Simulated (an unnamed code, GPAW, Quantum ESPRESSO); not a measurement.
# Bands by layer and vacuum level of monolayer TlF, part 3 of 6

How far below the vacuum do the levels of monolayer TlF lie, and where along the normal do they sit?

unnamed code, Quantum ESPRESSO 7.5 and GPAW 26.7.0; DFT, PBEsol, plane-wave PAW, default files, scalar-relativistic (the session's first sound run).

So far, gap on the k-mesh (eV): step 3 (relaxation, PBEsol) 2.80; step 4 (bands by layer, PBEsol) 2.80; step 5 (with spin–orbit coupling, PBEsol spin-orbit) 2.66.

## Step 6: The same cell in Quantum ESPRESSO

This step: DFT, PBEsol, plane waves, ultrasoft GBRV pseudopotentials, scalar-relativistic (Quantum ESPRESSO 7.5).

The main run's cell is run in Quantum ESPRESSO, with other potentials, to see which digits hang on the program.

scf.in reads:

```
&control
  calculation = 'scf'
  prefix = 'pes'
  outdir = './tmp'
  pseudo_dir = './pp'
  tprnfor = .true.
/
&system
  ibrav = 0
  nat = 2
  ntyp = 2
  ecutwfc = 40.0
  ecutrho = 200.0
  occupations = 'smearing'
  nbnd = 18
  smearing = 'fd'
  degauss = 0.00147
/
&electrons
  conv_thr = 2e-09
  mixing_beta = 0.3
  electron_maxstep = 120
  mixing_mode = 'local-TF'
/
ATOMIC_SPECIES
Tl 204.3800 tl_pbesol_v1.2.uspp.F.UPF
F 18.9984 f_pbesol_v1.4.uspp.F.UPF
CELL_PARAMETERS angstrom
 3.775825241 -0.000000000 0.000000000
 -0.222641726 3.769255485 0.000000000
 0.000000000 0.000000000 15.000000000
ATOMIC_POSITIONS crystal
Tl 0.500000000 0.500000000 0.500000000
F 0.000000000 0.000000000 0.500000000
K_POINTS automatic
8 8 1 0 0 0
```

The run is started by

```console
OMP_NUM_THREADS=1 mpirun -n 8 pw.x -nk 8 -in scf.in > scf.out
```

The program printed:

```text
Program PWSCF v.7.5 starts

     This program is part of the open-source Quantum ESPRESSO suite
     for quantum simulation of materials; please cite
         "P. Giannozzi et al., J. Phys.:Condens. Matter 21 395502 (2009);
         "P. Giannozzi et al., J. Phys.:Condens. Matter 29 465901 (2017);
         "P. Giannozzi et al., J. Chem. Phys. 152 154105 (2020);
          URL
     in publications or presentations arising from this work. More details at

     Parallel version (MPI & OpenMP), running on       8 processor cores
     Number of MPI processes:                 8
     Threads/MPI process:                     1

     MPI processes distributed on     1 nodes
     46328 MiB available memory on the printing compute node when the environment starts

     Current dimensions of program PWSCF are:
     Max number of different atomic species (ntypx) = 10
     Max number of k-points (npk) =  40000
     Max angular momentum in pseudopotentials (lmaxx) =  4
     Message from routine setup:
     using ibrav=0 with symmetry is DISCOURAGED, use correct ibrav instead

     K-points division:     npool     =       8
     Subspace diagonalization in iterative solution of the eigenvalue problem:
     a serial algorithm will be used

     G-vector sticks info
     --------------------
     sticks:   dense  smooth     PW     G-vecs:    dense   smooth      PW
     Sum         809     651    193                68735    49269    8207

     Using Slab Decomposition

     bravais-lattice index     =            0
     lattice parameter (alat)  =       7.1353  a.u.
     unit-cell volume          =    1440.6395 (a.u.)^3
     number of atoms/cell      =            2
     number of atomic types    =            2
     number of electrons       =        20.00
     number of Kohn-Sham states=           18
     kinetic-energy cutoff     =      40.0000  Ry
     charge density cutoff     =     200.0000  Ry
     scf convergence threshold =      2.0E-09
     mixing beta               =       0.3000
     number of iterations used =            8  local-TF  mixing
     Exchange-correlation= SLA  PW   PSX  PSC
                           (   1   4  10   8   0   0   0)

     celldm(1)=   7.135276  celldm(2)=   0.000000  celldm(3)=   0.000000
     celldm(4)=   0.000000  celldm(5)=   0.000000  celldm(6)=   0.000000

     crystal axes: (cart. coord. in units of alat)
               a(1) = (   1.000000  -0.000000   0.000000 )
               a(2) = (  -0.058965   0.998260   0.000000 )
               a(3) = (   0.000000   0.000000   3.972641 )

     reciprocal axes: (cart. coord. in units 2 pi/alat)
               b(1) = (  1.000000  0.059068 -0.000000 )
               b(2) = (  0.000000  1.001743 -0.000000 )
               b(3) = ( -0.000000 -0.000000  0.251722 )

     PseudoPot. # 1 for Tl read from file:
     ./pp/tl_pbesol_v1.2.uspp.F.UPF
     Pseudo is Ultrasoft + core correction, Zval = 13.0
     Generated by new atomic code, or converted to UPF format
     Using radial grid of  899 points,  6 beta functions with:
                l(1) =   0
                l(2) =   0
                l(3) =   1
                l(4) =   1
                l(5) =   2
                l(6) =   2
     Q(r) pseudized with  6 coefficients,  rinner =    1.100   1.100   1.100
                                                       1.100   1.100

     PseudoPot. # 2 for F  read from file:
     ./pp/f_pbesol_v1.4.uspp.F.UPF
     Pseudo is Ultrasoft, Zval =  7.0
     Generated by new atomic code, or converted to UPF format
     Using radial grid of  799 points,  4 beta functions with:
                l(1) =   0
                l(2) =   0
                l(3) =   1
                l(4) =   1
     Q(r) pseudized with  8 coefficients,  rinner =    0.950   0.950   0.950

     atomic species   valence    mass     pseudopotential
     Tl               13.00   204.38000     Tl( 1.00)
     F                 7.00    18.99840     F ( 1.00)

      4 Sym. Ops., with inversion, found

   Cartesian axes

     site n.     atom                  positions (alat units)
         1        Tl     tau(   1) = (   0.4705175   0.4991300   1.9863207  )
         2        F      tau(   2) = (   0.0000000   0.0000000   1.9863207  )

     number of k points=    34  Fermi-Dirac smearing, width (Ry)=  0.0015
                       cart. coord. in units 2pi/alat
        k(    1) = (   0.0000000   0.0000000   0.0000000), wk =   0.0312500
        k(    2) = (   0.0000000   0.1252179   0.0000000), wk =   0.0625000
        k(    3) = (   0.0000000   0.2504357   0.0000000), wk =   0.0625000
        k(    4) = (   0.0000000   0.3756536   0.0000000), wk =   0.0625000
        k(    5) = (   0.0000000  -0.5008715   0.0000000), wk =   0.0312500
        k(    6) = (   0.1250000   0.0073835   0.0000000), wk =   0.0625000
        k(    7) = (   0.1250000   0.1326014   0.0000000), wk =   0.0625000
        k(    8) = (   0.1250000   0.2578192   0.0000000), wk =   0.0625000
        k(    9) = (   0.1250000   0.3830371   0.0000000), wk =   0.0625000
        k(   10) = (   0.1250000  -0.4934880   0.0000000), wk =   0.0625000
        k(   11) = (   0.1250000  -0.3682701   0.0000000), wk =   0.0625000
        k(   12) = (   0.1250000  -0.2430523   0.0000000), wk =   0.0625000
        k(   13) = (   0.1250000  -0.1178344   0.0000000), wk =   0.0625000
        k(   14) = (   0.2500000   0.0147670   0.0000000), wk =   0.0625000
        k(   15) = (   0.2500000   0.1399848   0.0000000), wk =   0.0625000
        k(   16) = (   0.2500000   0.2652027   0.0000000), wk =   0.0625000
[...]
k(   27) = (   0.3750000  -0.3535032   0.0000000), wk =   0.0625000
        k(   28) = (   0.3750000  -0.2282853   0.0000000), wk =   0.0625000
        k(   29) = (   0.3750000  -0.1030674   0.0000000), wk =   0.0625000
        k(   30) = (  -0.5000000  -0.0295339   0.0000000), wk =   0.0312500
        k(   31) = (  -0.5000000   0.0956840   0.0000000), wk =   0.0625000
        k(   32) = (  -0.5000000   0.2209018   0.0000000), wk =   0.0625000
        k(   33) = (  -0.5000000   0.3461197   0.0000000), wk =   0.0625000
        k(   34) = (  -0.5000000  -0.5304054   0.0000000), wk =   0.0312500

     Dense  grid:    68735 G-vectors     FFT dimensions: (  36,  36, 128)

     Smooth grid:    49269 G-vectors     FFT dimensions: (  30,  30, 120)

     Check: negative core charge=   -0.000005

     Initial potential from superposition of free atoms

     starting charge      19.9956, renormalised to      20.0000
[...]
negative rho (up, down):  5.215E-02 0.000E+00

     total energy              =    -193.27914999 Ry
     estimated scf accuracy    <       0.00000004 Ry

     iteration # 22     ecut=    40.00 Ry     beta= 0.30
     Davidson diagonalization with overlap
     ethr =  1.94E-10,  avg # of iterations =  4.2

     negative rho (up, down):  5.210E-02 0.000E+00

     total energy              =    -193.27915003 Ry
     estimated scf accuracy    <       0.00000002 Ry

     iteration # 23     ecut=    40.00 Ry     beta= 0.30
     Davidson diagonalization with overlap
     ethr =  1.03E-10,  avg # of iterations =  1.6

     negative rho (up, down):  5.208E-02 0.000E+00

     total energy              =    -193.27915005 Ry
     estimated scf accuracy    <       0.00000001 Ry

     iteration # 24     ecut=    40.00 Ry     beta= 0.30
     Davidson diagonalization with overlap
     ethr =  7.18E-11,  avg # of iterations =  1.3

     negative rho (up, down):  5.209E-02 0.000E+00

     total energy              =    -193.27915005 Ry
     estimated scf accuracy    <          3.7E-09 Ry

     iteration # 25     ecut=    40.00 Ry     beta= 0.30
     Davidson diagonalization with overlap
     ethr =  1.85E-11,  avg # of iterations =  1.7

     negative rho (up, down):  5.209E-02 0.000E+00

     End of self-consistent calculation

          k = 0.0000 0.0000 0.0000 (  6151 PWs)   bands (ev):

   -23.4569 -12.4661 -12.4449 -12.3831 -12.3469 -12.1467  -6.9517  -5.4936
    -5.2389  -5.1963  -0.0320   1.5209   2.6610   2.7782   5.5774   5.8175
     5.8949   6.3640

          k = 0.0000 0.1252 0.0000 (  6160 PWs)   bands (ev):

   -23.4484 -12.4747 -12.4189 -12.3914 -12.3524 -12.1775  -7.1890  -5.2886
    -5.1506  -4.9743   0.0523   1.6821   2.8058   2.9179   4.6459   5.6824
     6.0231   6.1612

          k = 0.0000 0.2504 0.0000 (  6146 PWs)   bands (ev):

   -23.4280 -12.5033 -12.4197 -12.3562 -12.3502 -12.2498  -7.5467  -5.0683
    -5.0397  -4.1980   0.2870   2.1031   2.6246   3.2262   3.5809   5.8130
     5.8313   6.6001

          k = 0.0000 0.3757 0.0000 (  6156 PWs)   bands (ev):

   -23.4073 -12.5350 -12.4517 -12.3558 -12.3210 -12.2804  -7.7796  -4.9276
    -4.8717  -3.3156   0.5889   0.9565   3.0408   3.8289   4.3186   5.3154
     5.5813   5.7143

          k = 0.0000-0.5009 0.0000 (  6170 PWs)   bands (ev):

   -23.3988 -12.5490 -12.4653 -12.3553 -12.3486 -12.2528  -7.8555  -4.8808
    -4.7898  -2.8197   0.2147   0.7465   4.1336   4.1517   4.2403   5.1172
     5.3606   5.4421

          k = 0.1250 0.0074 0.0000 (  6160 PWs)   bands (ev):

   -23.4484 -12.4747 -12.4189 -12.3914 -12.3524 -12.1775  -7.1890  -5.2886
    -5.1506  -4.9743   0.0523   1.6821   2.8058   2.9179   4.6459   5.6824
     6.0231   6.1612

          k = 0.1250 0.1326 0.0000 (  6158 PWs)   bands (ev):

   -23.4382 -12.4718 -12.4039 -12.3945 -12.3635 -12.2192  -7.3706  -5.3111
    -5.1004  -4.5044   0.1434   1.8612   2.9677   3.0698   4.4783   4.8385
     5.8025   6.4005

          k = 0.1250 0.2578 0.0000 (  6161 PWs)   bands (ev):

   -23.4196 -12.4919 -12.4182 -12.3709 -12.3420 -12.2723  -7.5676  -5.2833
    -5.0004  -3.7743   0.3997   2.2547   2.7178   3.4096   3.7130   4.7057
     5.9538   6.8833

          k = 0.1250 0.3830 0.0000 (  6159 PWs)   bands (ev):

[...]
5.4220   5.7540

          k = 0.1250-0.4935 0.0000 (  6145 PWs)   bands (ev):

[...]
5.2766   5.5768

          k = 0.1250-0.3683 0.0000 (  6137 PWs)   bands (ev):

[...]
5.4878   5.9644

          k = 0.1250-0.2431 0.0000 (  6137 PWs)   bands (ev):

[...]
5.9628   6.7802

          k = 0.1250-0.1178 0.0000 (  6135 PWs)   bands (ev):

[...]
5.7911   6.3228

          k = 0.2500 0.0148 0.0000 (  6146 PWs)   bands (ev):

[...]
5.8313   6.6002

          k = 0.2500 0.1400 0.0000 (  6161 PWs)   bands (ev):

[...]
5.9538   6.8834

          k = 0.2500 0.2652 0.0000 (  6176 PWs)   bands (ev):

[...]
k = 0.2500 0.3904 0.0000 (  6175 PWs)   bands (ev):

[...]
k = 0.2500-0.4861 0.0000 (  6170 PWs)   bands (ev):

[...]
k = 0.2500-0.3609 0.0000 (  6151 PWs)   bands (ev):

[...]
k = 0.2500-0.2357 0.0000 (  6154 PWs)   bands (ev):

[...]
k = 0.2500-0.1105 0.0000 (  6137 PWs)   bands (ev):

[...]
k = 0.3750 0.0222 0.0000 (  6156 PWs)   bands (ev):

[...]
k = 0.3750 0.1474 0.0000 (  6159 PWs)   bands (ev):

[...]
k = 0.3750 0.2726 0.0000 (  6175 PWs)   bands (ev):

[...]
k = 0.3750 0.3978 0.0000 (  6186 PWs)   bands (ev):

[...]
k = 0.3750-0.4787 0.0000 (  6167 PWs)   bands (ev):

[...]
k = 0.3750-0.3535 0.0000 (  6146 PWs)   bands (ev):

[...]
6.5879   6.5889

          k = 0.3750-0.2283 0.0000 (  6151 PWs)   bands (ev):

[...]
5.9336   6.5313

          k = 0.3750-0.1031 0.0000 (  6137 PWs)   bands (ev):

[...]
5.4878   5.9644

          k =-0.5000-0.0295 0.0000 (  6170 PWs)   bands (ev):

[...]
5.3606   5.4421

          k =-0.5000 0.0957 0.0000 (  6145 PWs)   bands (ev):

   -23.3993 -12.5197 -12.4624 -12.3662 -12.3183 -12.2375  -7.7260  -5.0123
    -4.8808  -3.0377   0.5475   0.9031   4.2138   4.2941   4.4058   4.7728
     5.2766   5.5768

          k =-0.5000 0.2209 0.0000 (  6170 PWs)   bands (ev):

   -23.4005 -12.4614 -12.4571 -12.3913 -12.2430 -12.1896  -7.3319  -5.4840
    -4.8806  -3.6627   1.3123   1.3366   3.5274   4.7122   4.7156   5.0448
     5.7349   5.9814

          k =-0.5000 0.3461 0.0000 (  6167 PWs)   bands (ev):

   -23.4017 -12.4576 -12.4199 -12.4102 -12.1626 -12.1254  -6.6841  -5.8944
    -4.8804  -4.5711   1.9015   2.0358   2.9002   5.3659   5.4315   5.9069
     6.2563   6.6145

          k =-0.5000-0.5304 0.0000 (  6172 PWs)   bands (ev):

   -23.4022 -12.4614 -12.4147 -12.4069 -12.1279 -12.0947  -6.1215  -6.0077
    -5.2944  -4.8803   2.2057   2.2108   2.8707   5.7184   6.2962   6.3050
     6.5606   6.8682

     the Fermi energy is    -2.2775 ev

!    total energy              =    -193.27915005 Ry
     estimated scf accuracy    <          7.2E-10 Ry
     smearing contrib. (-TS)   =      -0.00000000 Ry
     internal energy E=F+TS    =    -193.27915005 Ry

     The total energy is F=E-TS. E is the sum of the following terms:
     one-electron contribution =    -408.97736164 Ry
     hartree contribution      =     213.42041614 Ry
     xc contribution           =     -70.91132052 Ry
     ewald contribution        =      73.18911598 Ry

     convergence has been achieved in  25 iterations

     negative rho (up, down):  5.209E-02 0.000E+00

     Forces acting on atoms (cartesian axes, Ry/au):

     atom    1 type  1   force =     0.00000000    0.00000000    0.00000000
     atom    2 type  2   force =     0.00000000    0.00000000    0.00000000

     Total force =     0.000000     Total SCF correction =     0.000000

     XML data file, charge density, pseudopotentials, collected wavefunctions

     Called by init_run:

     Called by electrons:

     Called by c_bands:

     Called by *egterg:

     Called by h_psi:

     General routines

     Parallel routines

=------------------------------------------------------------------------------=
   JOB DONE.
=------------------------------------------------------------------------------=
```

This step gave:

```
free energy       : -2629.6968 eV
Fermi energy      : -2.278 eV
gap on the k-mesh : 2.788 eV
```

## Step 7: Quantum ESPRESSO: planar potential

pp.x writes the bare plus Hartree potential and average.x takes its planar mean, whose flat part in the vacuum is the vacuum level.

pp.in reads:

```
&inputpp
  prefix = 'pes'
  outdir = './tmp'
  filplot = 'v.dat'
  plot_num = 11
/
```

average.in reads:

```
1
v.dat
1.0
400
3
3.779
```

The run is started by

```console
OMP_NUM_THREADS=1 pp.x -in pp.in > pp.out
OMP_NUM_THREADS=1 average.x < average.in > average.out
```

The program printed:

```text
[banner, memory and clock lines left out]
Program POST-PROC v.7.5 starts

          URL

     ./tmp/pes.save/

     IMPORTANT: XC functional enforced from input :
     Exchange-correlation= PBESOL
                           (   1   4  10   8   0   0   0)
     Any further DFT definition will be discarded
     Please, verify this is what you really want

     G-vector sticks info

     Check: negative core charge=   -0.000005

     negative rho (up, down):  5.209E-02 0.000E+00

     Calling punch_plot, plot_num =  11
     Writing data to file  v.dat
     Message from routine chdens:
     namelist plot not found or invalid, exiting
```

This step gave:

```
ionisation potential, upper face                                    : 4.950 eV
upper vacuum level less the lowest empty level (Kohn–Sham affinity) : 2.163 eV
ionisation potential, lower face                                    : 4.950 eV
```

From the valence-band maximum. Planar mean, electrostatic potential against z:

```
z (Å)  planar mean, electrostatic potential (eV)
  0.0                                       4.95
  0.5                                       4.95
  1.0                                       4.95
  1.5                                       4.95
  2.0                                       4.95
  2.5                                       4.95
  3.0                                       4.95
  3.5                                       4.95
  4.0                                       4.95
  4.5                                       4.95
  5.0                                       4.93
  5.5                                       4.85
  6.0                                       4.52
  6.5                                       2.75
  7.0                                      -4.35
  7.5                                      -11.7
  8.0                                      -4.35
  8.5                                       2.75
  9.0                                       4.52
  9.5                                       4.85
 10.0                                       4.93
 10.5                                       4.95
 11.0                                       4.95
 11.5                                       4.95
 12.0                                       4.95
 12.5                                       4.95
 13.0                                       4.95
 13.5                                       4.95
 14.0                                       4.95
 14.5                                       4.95
```

(Part 3 of 6 ends here.)

[Logs are printed without paths, hosts, clocks, repeated set-up lines and the standing remarks that a program may print on its own settings, such as how far it seeks lower states.]

[Hosts, paths, dates, database ids (printed as entryN), source tags and the programs' standing remarks are cut or masked in the printed files.]

[Maps of the electrostatic potential energy from the unnamed code leave out the sawtooth potential of an applied field or a dipole correction, so their vacuum need not be flat; work functions include it.]
